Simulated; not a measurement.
Records of electronic-structure calculations.

**LuBRh3 (Pm-3m): phonons and vibrational spectra**

It takes space group Pm-3m (No. 221, cubic). Conventional cell: a = 4.121 Å, b = 4.121 Å, c = 4.121 Å, α = 90.00°, β = 90.00°, γ = 90.00°. Lu has 12 Rh at 2.91 Å and 8 B at 3.57 Å nearest. B has 6 Rh at 2.06 Å and 8 Lu at 3.57 Å nearest. Rh has 2 B at 2.06 Å and 8 Rh at 2.91 Å and 4 Lu at 2.91 Å nearest. Farther neighbours are not listed.

```xyz
5
Lattice="4.1207 0.0000 0.0000 0.0000 4.1207 0.0000 0.0000 0.0000 4.1207" Properties=species:S:1:pos:R:3 pbc="T T T"
Lu    0.0000    0.0000    0.0000
B     2.0604    2.0604    2.0604
Rh    0.0000    2.0604    2.0604
Rh    2.0604    0.0000    2.0604
Rh    2.0604    2.0604    0.0000
```

```yaml
method: DFT PBEsol, scalar-relativistic, plane waves, PAW; PAW set soft_1
program: unnamed code
settings_of_one_run: cutoff 420 eV, 12×12×12 k-mesh, 2×2×2 q-mesh, Methfessel-Paxton occupations, smearing width 0.2 eV, PAW set soft 1
cost: 2 runs, 15 min in all on 4 threads of Arm Neoverse V2, shared host (the runs of this entry)
notes: The program’s warnings: eigensolver not converged. With no gap, or one that is small against the smearing, the frequencies hang on the k mesh and the smearing, most of all near Kohn anomalies. The phonon runs are without spin polarisation, although the cell has an odd electron count. Spin-orbit coupling is left out, which can matter for the heavy elements here. The PAW files were made for PBE and serve the other functionals too. A phonon run warned that its eigensolver left some bands unconverged in a pass. The q mesh stands for a supercell only 8.2 Å across, so branches between the solved wavevectors are rough. These are harmonic frequencies at zero temperature: anharmonic shifts, linewidths and thermal expansion are left out.
space_group_within_0p01_a: Pm-3m
volume_per_atom: 14.0 Å³
electronic_character: no gap on this mesh
highest_optical_mode_at_the_zone_centre_no_lo_to_term: 559 cm⁻¹
lowest_optical_zone_centre_mode: 114 cm⁻¹
lowest_mode_on_the_q_mesh_acoustic_modes_at_gamma_apart: 86.1 cm⁻¹
highest_frequency_on_the_path_or_at_a_solved_wavevector: 683 cm⁻¹
zero_point_energy_per_atom: 44.2 meV
heat_capacity_at_300_k: 21.6 J/(mol atoms K)
vibrational_entropy_at_300_k: 30.0 J/(mol atoms K)
debye_temperature_second_moment: 572 K
imaginary_modes_on_the_2x2x2_q_mesh: none
```

The structure is a minimum as far as tested: no mode is imaginary at the 4 irreducible wavevectors of the 2×2×2 mesh, and the softest away from the acoustic zeros lies at 86 cm⁻¹. The optical modes at Γ span 114 to 559 cm⁻¹.

[Logs are printed without paths, hosts, clocks, repeated set-up lines and the standing remarks that a program may print on its own settings, such as how far it seeks lower states.]

[Hosts, paths, dates, database ids (printed as entryN), source tags and the programs' standing remarks are cut or masked in the printed files.]
